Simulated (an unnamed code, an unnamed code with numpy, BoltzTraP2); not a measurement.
## AlN: Seebeck coefficient, 900 K against p-type doping, fitted and tested on a withheld row

The database entry behind the starting cell differs from later determinations by our own check (inner coordinate u about 0.002 short), so it need not match the best structure at ambient conditions.

System: AlN, 2 Al and 2 N in the cell, space group P6_3mc. Cell as run: a = 3.089, b = 3.089, c = 4.943 Å, angles 90.0, 90.0, 120.0°, 4 atoms. From the study “Carriers in AlN”.

Method: DFT LDA, scalar-relativistic, plane waves, PAW (unnamed code). Settings shared by all rows: cutoff 420 eV. Semilocal functionals usually give gaps that are too small, and light masses that are too light along with them.

Boltzmann transport in rigid bands with a constant relaxation time, without phonon drag. Mean of the diagonal.

The table, with one value held back:

| p-type doping (cm⁻³) | Seebeck coefficient, 900 K (μV/K) |
| --- | --- |
| 1.000e17 | 974.5 |
| 1.000e18 | ? |
| 3.000e18 | 681.5 |
| 1.000e19 | 578.0 |
| 3.000e19 | 484.2 |
| 1.000e20 | 383.2 |
| 3.000e20 | 296.1 |
| 1.000e21 | 213.7 |

**Question.** Choose a law, fit it, and give the withheld Seebeck coefficient, 900 K (p-type doping = 1.000e18 cm⁻³).

**Law.** For a non-degenerate semiconductor the Seebeck coefficient moves by (k/e) ln 10 = 198 μV/K for each decade of carriers, a straight line in log10 n. Only rows with |S| over 200 μV/K (a picked bound, near the onset of degeneracy) and past any maximum of |S| are used. In symbols, S = c0 + c1 log10 n, with Seebeck coefficient, 900 K in μV/K.

**Fit.** Least squares on 7 rows: the means are 19.3473 for log10 n and 515.886 for the value; the sums about the means are Sxx = 10.8383 and Sxy = -2080.64. So c1 = Sxy/Sxx = -191.97 and c0 = 515.886 − c1 × 19.3473 = 4229.99.

| p-type doping (cm⁻³) | log10 n | computed | fit | computed − fit |
| --- | --- | --- | --- | --- |
| 1.000e17 | 17 | 974.5 | 966.50 | 8.00 |
| 3.000e18 | 18.477 | 681.5 | 682.96 | -1.46 |
| 1.000e19 | 19 | 578.0 | 582.56 | -4.56 |
| 3.000e19 | 19.477 | 484.2 | 490.99 | -6.79 |
| 1.000e20 | 20 | 383.2 | 390.59 | -7.39 |
| 3.000e20 | 20.477 | 296.1 | 299.02 | -2.92 |
| 1.000e21 | 21 | 213.7 | 198.62 | 15.08 |

The slope is -192 μV/K a decade, 97 % of the non-degenerate 198.

**Prediction.** At p-type doping = 1.000e18 cm⁻³, log10 n = 18, so the law predicts 774.53 μV/K. The computed value is 776.1 μV/K, 1.57 above the prediction (0.2 % of it). The row lies between fitted rows, so this is an interpolation. The miss is smaller than the rms residual of the fit, 7.78.

Measured cost of this study's runs, whether or not they are used above (unnamed code, LDA, AlN, 4 atoms, cutoff 420 eV), all on 2 threads of Arm Neoverse V2, shared host:

| run | k-mesh | dense mesh | runs | wall time |
| --- | --- | --- | --- | --- |
| SCF | 6×6×4 | – | 1 | 1 s |
| cell relaxation | 9×9×6 | – | 2 | 2.6 to 10 s each |
| SCF, dense-mesh levels and bands, from a saved state | 9×9×6 | 24×24×12 | 1 | 11 s |
| SCF and states at listed k-points, from a saved state | 9×9×6 | – | 2 | 2 to 6.2 s each |

[Hosts, paths, dates, database ids (printed as entryN), source tags and the programs' standing remarks are cut or masked in the printed files.]
